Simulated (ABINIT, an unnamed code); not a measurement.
**TePb (Fm-3m): modes at Γ and the response to a field**

Aim: the zone-centre modes of TePb (Fm-3m).

Calculated with ABINIT 10.8.3; DFT LDA, scalar-relativistic, plane waves, PseudoDojo stringent norm-conserving pseudopotentials.

**What experiment says.**

For PbTe, rocksalt (melt-grown single-crystal fragment, about 42 um across, 125 K), “Correlated local dipoles in PbTe” (2017, arxiv:1709.02863) gives, by single-crystal x-ray diffraction: lattice constant a (cubic lattice constant a at 125 K) 6.4397 ± 0.0001 Å.

“Lattice Properties of PbX (X = S, Se, Te): Experimental Studies and ab initio Calculations Including Spin-Orbit Effects” (2008, arxiv:0808.3152) quotes from earlier work for PbTe, rock salt (bulk crystal, 300 K): infrared mode (TO at Gamma) 32 cm⁻¹ [soft, strongly temperature-dependent mode (18 cm-1 at 5 K); room-temperature value not …].

This is a report of a sequence of runs, with most program output left out.

In doubt: the program warns that the response may not be converged on this k-mesh (step 8), which bears on the force constants and all frequencies.

### 1. The structure

It takes space group Fm-3m (No. 225, cubic). Conventional cell: a = 6.462 Å, b = 6.462 Å, c = 6.462 Å, α = 90.00°, β = 90.00°, γ = 90.00°. Nearest to Te lie 6 Pb at 3.23 Å. Nearest to Pb lie 6 Te at 3.23 Å. Farther neighbours and most contacts between anions are not listed.

Structure file:

```cif
data_structure
_symmetry_space_group_name_H-M 'Fm-3m'
_symmetry_Int_Tables_number 225
_cell_length_a 6.4620
_cell_length_b 6.4620
_cell_length_c 6.4620
_cell_angle_alpha 90.000
_cell_angle_beta 90.000
_cell_angle_gamma 90.000
_cell_volume 269.84
loop_
_atom_site_label
_atom_site_type_symbol
_atom_site_symmetry_multiplicity
_atom_site_Wyckoff_symbol
_atom_site_fract_x
_atom_site_fract_y
_atom_site_fract_z
_atom_site_occupancy
Te1 Te 4 b 0.50000 0.00000 0.00000 1
Pb1 Pb 4 a 0.00000 0.00000 0.00000 1
```

### 2. A probe with smearing

A first run with smearing and empty bands tells whether the crystal has a gap, which decides between fixed occupations and smearing later on.

probe.abi

```
# ground state
tolvrs 1.0d-08
prtden 1
prtwf 1

# basis, mesh and filling
ecut 47.0
ngkpt 6 6 6
nshiftk 1
shiftk 0.0 0.0 0.0
istwfk *1
occopt 7
tsmear 0.005
nband 32
nstep 100
diemac 9.0
prtebands 0
prtgsr 0
useylm 1

# cell and atoms
acell 3*1.0 Angstrom
rprim 
    0.0 3.231 3.231
    3.231 0.0 3.231
    3.231 3.231 0.0
ntypat 2
znucl 52 82
natom 2
typat 1 2
xred 
    0.5 0.5 0.5
    0.0 0.0 0.0
pp_dirpath "./pseudo"
pseudos "Te.upf, Pb.upf"
```

Run with:

```console
> OMP_NUM_THREADS=1 mpirun -n 4 abinit probe.abi > probe.log
```

Numbers from this step:

```yaml
volume_per_atom: 33.73 Å³
pressure: -1.998 GPa
gap_on_the_k_mesh: 0.6528 eV
```

A gap of 0.65 eV opens on this mesh, so the crystal is taken as an insulator; the printed pressure holds the stress of the finite basis too.

### 3. Relaxation

The harmonic expansion needs vanishing forces, and a free crystal bears no stress, so cell and atoms are brought to rest. Stress is more sensitive to the basis than forces are: the last 3 Ha under the cutoff are smoothed with ecutsm, and the cutoff is raised above that of the later runs.

relax.abi

```
# relaxation
ionmov 2
optcell 2
dilatmx 1.08
ntime 40
tolmxf 1.0d-05
tolvrs 1.0d-14
prtwf 0
prtden 0
chksymtnons 0

# basis, mesh and filling
ecut 57.0
ecutsm 3.0
ngkpt 6 6 6
nshiftk 1
shiftk 0.0 0.0 0.0
istwfk *1
occopt 1
nband 23
nstep 100
diemac 9.0
prtebands 0
prtgsr 0
useylm 1

# cell and atoms
acell 3*1.0 Angstrom
rprim 
    0.0 3.231 3.231
    3.231 0.0 3.231
    3.231 3.231 0.0
ntypat 2
znucl 52 82
natom 2
typat 1 2
xred 
    0.5 0.5 0.5
    0.0 0.0 0.0
pp_dirpath "./pseudo"
pseudos "Te.upf, Pb.upf"
```

Run with:

```console
> OMP_NUM_THREADS=1 mpirun -n 4 abinit relax.abi > relax.log
```

The steps of the relaxation:

```
step  energy less that of the first step (eV)  largest force (eV/Å)  volume (Å³)
   1                                   0.0000                0.0000        67.46
   2                                  -0.0034                0.0000        67.11
   3                                  -0.0135                0.0000        64.86
   4                                  -0.0135                0.0000        64.98
   5                                  -0.0135                0.0000        64.98
```

```
conventional cell, symmetrised  before  after  change
                         a (Å)   6.462  6.382  -1.2 %
                         b (Å)   6.462  6.382  -1.2 %
                         c (Å)   6.462  6.382  -1.2 %
              volume (Å³/atom)   33.73  32.49  -3.7 %
```

The relaxed structure:

```xyz
2
Lattice="0.0000 3.1909 3.1909 3.1909 0.0000 3.1909 3.1909 3.1909 0.0000" Properties=species:S:1:pos:R:3 pbc="T T T"
Te    3.1909    3.1909    3.1909
Pb    0.0000    0.0000    0.0000
```

This step gave:

- volume per atom: 32.49 Å³
- pressure: -1.19e-5 GPa

The volume changes by -3.7 % in this run and stands -3.7 % from the first cell.

### 4. Self-consistent run for the response

The response is built on these wavefunctions, so the potential is converged far more tightly than an energy would need. The mesh is shifted off Γ, since shifted meshes converge sums over the zone faster.

gs.abi

```
# ground state
tolvrs 1.0d-16
prtden 1
prtwf 1

# basis, mesh and filling
ecut 47.0
ngkpt 4 4 4
nshiftk 4
shiftk 
    0.5 0.5 0.5
    0.5 0.0 0.0
    0.0 0.5 0.0
    0.0 0.0 0.5
istwfk *1
occopt 1
nband 23
nstep 100
diemac 9.0
prtebands 0
prtgsr 0
useylm 1

# cell and atoms
acell 3*1.0 Angstrom
rprim 
    0.0 3.190889435 3.190889435
    3.190889435 0.0 3.190889435
    3.190889435 3.190889435 0.0
ntypat 2
znucl 52 82
natom 2
typat 1 2
xred 
    0.5 0.5 0.5
    0.0 0.0 0.0
pp_dirpath "./pseudo"
pseudos "Te.upf, Pb.upf"
```

Run with:

```console
> OMP_NUM_THREADS=1 mpirun -n 4 abinit gs.abi > gs.log
```

This step gave:

- pressure: -0.2987 GPa

The cell stands at -0.30 GPa: the relaxation ran with a smoothed and higher cutoff and on another k mesh.

### 5. Empty bands

Empty bands on the ground state's density check that the gap assumed so far is there in this cell.

gap.abi

```
# empty bands on the ground state's density
iscf -2
getden_filepath "gso_DEN"
tolwfr 1.0d-12
nbdbuf 2
prtwf 0

# basis, mesh and filling
ecut 47.0
ngkpt 6 6 6
nshiftk 1
shiftk 0.0 0.0 0.0
istwfk *1
occopt 1
nband 27
nstep 100
diemac 9.0
prtebands 0
prtgsr 0
useylm 1

# cell and atoms
acell 3*1.0 Angstrom
rprim 
    0.0 3.190889435 3.190889435
    3.190889435 0.0 3.190889435
    3.190889435 3.190889435 0.0
ntypat 2
znucl 52 82
natom 2
typat 1 2
xred 
    0.5 0.5 0.5
    0.0 0.0 0.0
pp_dirpath "./pseudo"
pseudos "Te.upf, Pb.upf"
```

Run with:

```console
> OMP_NUM_THREADS=1 mpirun -n 4 abinit gap.abi > gap.log
```

Numbers from this step:

```
gap on the k-mesh : 0.5728 eV
```

In this cell the gap on the mesh is 0.57 eV, direct, so fixed occupations hold.

### 6. Zone-centre response

The derivative of the wavefunctions by k comes first, since the response to a field is built on it; then the field and the displacements that symmetry doesn't supply are solved at q = 0.

It reads the wavefunctions written in step 4.

dfpt_gamma.abi

```
ndtset 2

# common to the responses
getwfk_filepath "gso_WFK"
kptopt 2
nqpt 1
qpt 0.0 0.0 0.0
asr 0
chneut 0

# d/dk
rfelfd1 2
rfdir1 1 1 1
iscf1 -3
tolwfr1 1.0d-20

# displacements, field
rfphon2 1
rfatpol2 1 2
rfdir2 1 1 1
rfelfd2 3
getddk2 1
tolvrs2 1.0d-10
prtwf2 0

# basis, mesh and filling
ecut 47.0
ngkpt 4 4 4
nshiftk 4
shiftk 
    0.5 0.5 0.5
    0.5 0.0 0.0
    0.0 0.5 0.0
    0.0 0.0 0.5
istwfk *1
occopt 1
nband 23
nstep 100
diemac 9.0
prtebands 0
prtgsr 0
useylm 1

# cell and atoms
acell 3*1.0 Angstrom
rprim 
    0.0 3.190889435 3.190889435
    3.190889435 0.0 3.190889435
    3.190889435 3.190889435 0.0
ntypat 2
znucl 52 82
natom 2
typat 1 2
xred 
    0.5 0.5 0.5
    0.0 0.0 0.0
pp_dirpath "./pseudo"
pseudos "Te.upf, Pb.upf"
```

Run with:

```console
> OMP_NUM_THREADS=1 mpirun -n 4 abinit dfpt_gamma.abi > dfpt_gamma.log
```

Read from the output:

```
miss of the charge sum rule                                       : 0.1408 e
largest acoustic frequency at the zone centre before the sum rule : 1.7 cm⁻¹
highest optical zone-centre mode (no LO-TO term)                  : 45.21 cm⁻¹
lowest optical zone-centre mode                                   : 45.21 cm⁻¹
mean high-frequency dielectric constant                           : 31.09
largest Born charge in size (third of the trace)                  : 5.772 e
```

Born charge (rows field, columns displacement), before the sum rule (e), principal values of the symmetric part by kind of site:

```
atom  atoms with these values    low  middle   high   mean
 Te1                        1  -5.63   -5.63  -5.63  -5.63
 Pb2                        1   5.77    5.77   5.77   5.77
```

In full for Pb2:

```
5.77 0.00 0.00
0.00 5.77 0.00
0.00 0.00 5.77
```

High-frequency dielectric tensor:

```
31.09  0.00  0.00
 0.00 31.09  0.00
 0.00  0.00 31.09
```

The acoustic modes at Γ come out as far as 1.7 cm⁻¹ from zero, where they should vanish, a small numerical error; the Born charges miss their sum rule by 0.14 e, too much: mesh or cutoff is short for the field response.

### 7. Modes with the sum rule

anaddb reads the merged derivatives, imposes the acoustic sum rule and charge neutrality, and adds the LO-TO term along chosen directions.

anaddb.abi

```
ddb_filepath "gamma_DDB"
output_file "anaddb.abo"
outdata_prefix "anaddb"
asr 1
chneut 1
enunit 2
eivec 1
nph1l 1
qph1l 0.0 0.0 0.0 1.0
dieflag 1
nph2l 3
qph2l 
    1.0 0.0 0.0 0.0
    0.0 0.0 1.0 0.0
    1.0 1.0 1.0 0.0
```

mrgddb.in

```
gamma_DDB
merged
2
dfpt_gammao_DS2_DDB
gso_DDB
```

Run with:

```console
> mrgddb < mrgddb.in > mrgddb.log
> OMP_NUM_THREADS=1 anaddb anaddb.abi > anaddb.log
```

Read from the output:

```
highest optical zone-centre mode (no LO-TO term) : 45.17 cm⁻¹
lowest optical zone-centre mode                  : 45.17 cm⁻¹
mean static dielectric constant                  : 183.9
highest mode moved by the LO-TO term             : 109.8 cm⁻¹
```

No LO-TO term; unit eigenvectors of the mass-weighted matrix, from anaddb's displacements. Modes at Γ, with each element's share of the kinetic energy:

```
mode  frequency (cm⁻¹)  symmetry  Te %  Pb %
   1               0.0  acoustic    38    62
   2               0.0  acoustic    38    62
   3               0.0  acoustic    38    62
   4              45.2       T1u    62    38
   5              45.2       T1u    62    38
   6              45.2       T1u    62    38
```

Displacements in mode 4 (45.2 cm⁻¹), the largest set to 1:
```
Te1  0.00  0.00 -1.00
Pb2  0.00  0.00  0.62
```

Trace of the oscillator strength, degenerate modes summed. Infrared lines, with heights relative to the strongest:

| position (cm⁻¹) | lines merged | IR intensity, relative |
| --- | --- | --- |
| 45 | 3 | 100 |

Static dielectric tensor (ions relaxed, fixed cell):

```
183.9   0.0   0.0
  0.0 183.9   0.0
  0.0   0.0 183.9
```

Before neutrality was imposed the Born charges missed it by 0.14 e, so ε₀, the LO modes and the intensities above are not converged in mesh or cutoff.

### 8. Cross-check with the unnamed code

The same cell goes through another code, with its own cutoff. The files are of one family, but the unnamed code's library holds files of its own making for some heavy elements, so those for Pb and Te may differ. Its k mesh is centred on Γ.

This step: DFT LDA, scalar-relativistic, plane waves, norm-conserving pseudopotentials of its library (PseudoDojo's, some remade) (unnamed code).

input.yaml

```yaml
crystal:
  lattice:
    - [0.0, 3.1908894347, 3.1908894347]
    - [3.1908894347, 0.0, 3.1908894347]
    - [3.1908894347, 3.1908894347, 0.0]
  atoms:
    - { symbol: Te, position: [0.5, 0.5, 0.5] }
    - { symbol: Pb, position: [0.0, 0.0, 0.0] }
kpoints:
  mp_grid: { grid: [8, 8, 8] }
hamiltonian:
  xc: lda
  pseudopotentials: { kind: nc, accuracy: standard }
scf:
  occupations: { method: fixed }
output:
  eigenvalues: true
phonons:
  method: dfpt
  dielectric: true
  rigid_motions: translations
```

Run with:

```console
> dft run input.yaml --threads 4 --pin off --max-ram 16384MiB --backend cpu --events-out ev --progress --plain --runs-dir out
```

Run time: 67 s. Hardware: 4 threads; peak memory 1.6 GiB; 4.1 min of CPU time.

This step gave:

```
gap on the k-mesh                                : 0.5814 eV
sum-rule residual before enforcement             : 3.65e-4 eV/Å²
miss of the charge sum rule                      : 0.002997 e
estimated error of the dielectric tensor         : 0.1552
estimated error of the Born charges              : 0.03582 e
highest optical zone-centre mode (no LO-TO term) : 44.08 cm⁻¹
lowest optical zone-centre mode                  : 44.08 cm⁻¹
mean high-frequency dielectric constant          : 32.64
largest Born charge in size (third of the trace) : 6.018 e
mean static dielectric constant                  : 211.4
highest mode moved by the LO-TO term             : 112.2 cm⁻¹
```

Transverse modes. Lines of the infrared spectrum (strongest = 100):

```
position (cm⁻¹)  label  IR intensity ((D/Å)²/amu), degenerate modes summed, relative
             44    T1u                                                           100
```

The log warns that the force constants on this k mesh are to be taken as unconverged.

### 9. Side by side: ABINIT PseudoDojo and the unnamed code, library NC

Numbers from this step:

```
root-mean-square difference : 1.09 cm⁻¹
largest difference          : 1.09 cm⁻¹
```

Frequencies side by side, by row:

| q (reciprocal lattice) | mode | ABINIT PseudoDojo (cm⁻¹) | unnamed code, library NC (cm⁻¹) |
| --- | --- | --- | --- |
| 0 0 0 | 1 | 0 | 0 |
| 0 0 0 | 2 | 0 | 0 |
| 0 0 0 | 3 | 0 | 0 |
| 0 0 0 | 4 | 45.17 | 44.08 |
| 0 0 0 | 5 | 45.17 | 44.08 |
| 0 0 0 | 6 | 45.17 | 44.08 |

The two runs side by side. Further quantities:

```csv
quantity,ABINIT PseudoDojo,"unnamed code, library NC"
mean ε∞,31.09,32.64
"largest Born charge in size (e; the first before, the second after the charge sum rule)",5.772,6.018
summed IR intensity ((D/Å)²/amu),28.49,31.74
```

At the zone centre the largest difference (acoustic modes at Γ apart) is 2 % of the highest mode; ε∞ differs by 4.8 %.

### 10. What came out

| Item | Value |
| --- | --- |
| space group after relaxation | Fm-3m |
| volume per atom | 32.5 Å³ |
| highest optical zone-centre mode (no LO-TO term) | 45.2 cm⁻¹ |
| highest mode moved by the LO-TO term (probably not converged in the k mesh) | 109.8 cm⁻¹ |
| mean high-frequency dielectric constant (probably not converged in the k mesh) | 31.1 |
| largest Born charge in size (third of the trace) (probably not converged in the k mesh) | 5.77 e |
| mean static dielectric constant (probably not converged in the k mesh) | 183.9 |
| imaginary optical modes at the zone centre (no q mesh in this session) | none |
| largest difference from the unnamed code, library NC | 1.09 cm⁻¹ |

At the LDA level the optical modes of TePb (Fm-3m) at the zone centre (no LO-TO term) lie at 45 cm⁻¹. Along the directions run, the highest mode that the macroscopic field moves lies at 110 cm⁻¹. Lattice motion raises the mean dielectric constant from 31.09 to 183.9. The Born charges miss their sum rule by 0.14 e, a sign that the k mesh or the cutoff is short for the field response. ε∞, the Born charges and what follows from them are probably not converged in the k mesh. The Lyddane-Sachs-Teller relation holds: (ωLO/ωTO)² is 5.91 and ε₀/ε∞ is 5.91. ABINIT PseudoDojo and the unnamed code, library NC differ by 1.1 cm⁻¹ in the root mean square and by 1.1 cm⁻¹ at most, 2.4 % of the highest mode compared (acoustic modes at Γ left out); the two use different potentials, and the cell was not relaxed for the second set. The highest LO mode, which hangs on the field response, is 110 against 112 cm⁻¹. The mean ε∞ is 31.09 against 32.64: the first is summed on the ground state's k mesh, while the unnamed code refines the mesh of its field response, and the potentials differ. These are harmonic frequencies at zero temperature: anharmonic shifts and linewidths and thermal expansion are left out. Spin-orbit coupling is left out, which can matter for the heavy elements here. The unnamed code's log warns that force constants on this k mesh are to be taken as unconverged.

Comparison with the measured values:

| quantity | measured | LDA PseudoDojo norm-conserving, ABINIT |
| --- | --- | --- |
| lattice constant a (Å) | 6.4397 | 6.382 (-0.9 %) |
| infrared mode, TO at Gamma (cm⁻¹) | 32 | 45 (+41.3 %) |

Measured values from arxiv:1709.02863 (2017) and arxiv:0808.3152 (2008).

Verdict: The lattice constant a is off by -0.9 %: fair agreement. The infrared mode is off by +41.3 %. The grades are ours: good and fair within 0.7 and 1.5 % for the lattice constant a and 3 and 7 % for the infrared mode. Zero-point motion and thermal expansion (measured at up to 300 K) are not in the computed lattice constants and infrared mode. Limits of convergence are named above.

[Host names and launcher messages were left out of these logs when they were recorded.]

[Logs are printed without paths, hosts, clocks, repeated set-up lines and the standing remarks that a program may print on its own settings, such as how far it seeks lower states.]

[Hosts, paths, dates, database ids (printed as entryN), source tags and the programs' standing remarks are cut or masked in the printed files.]
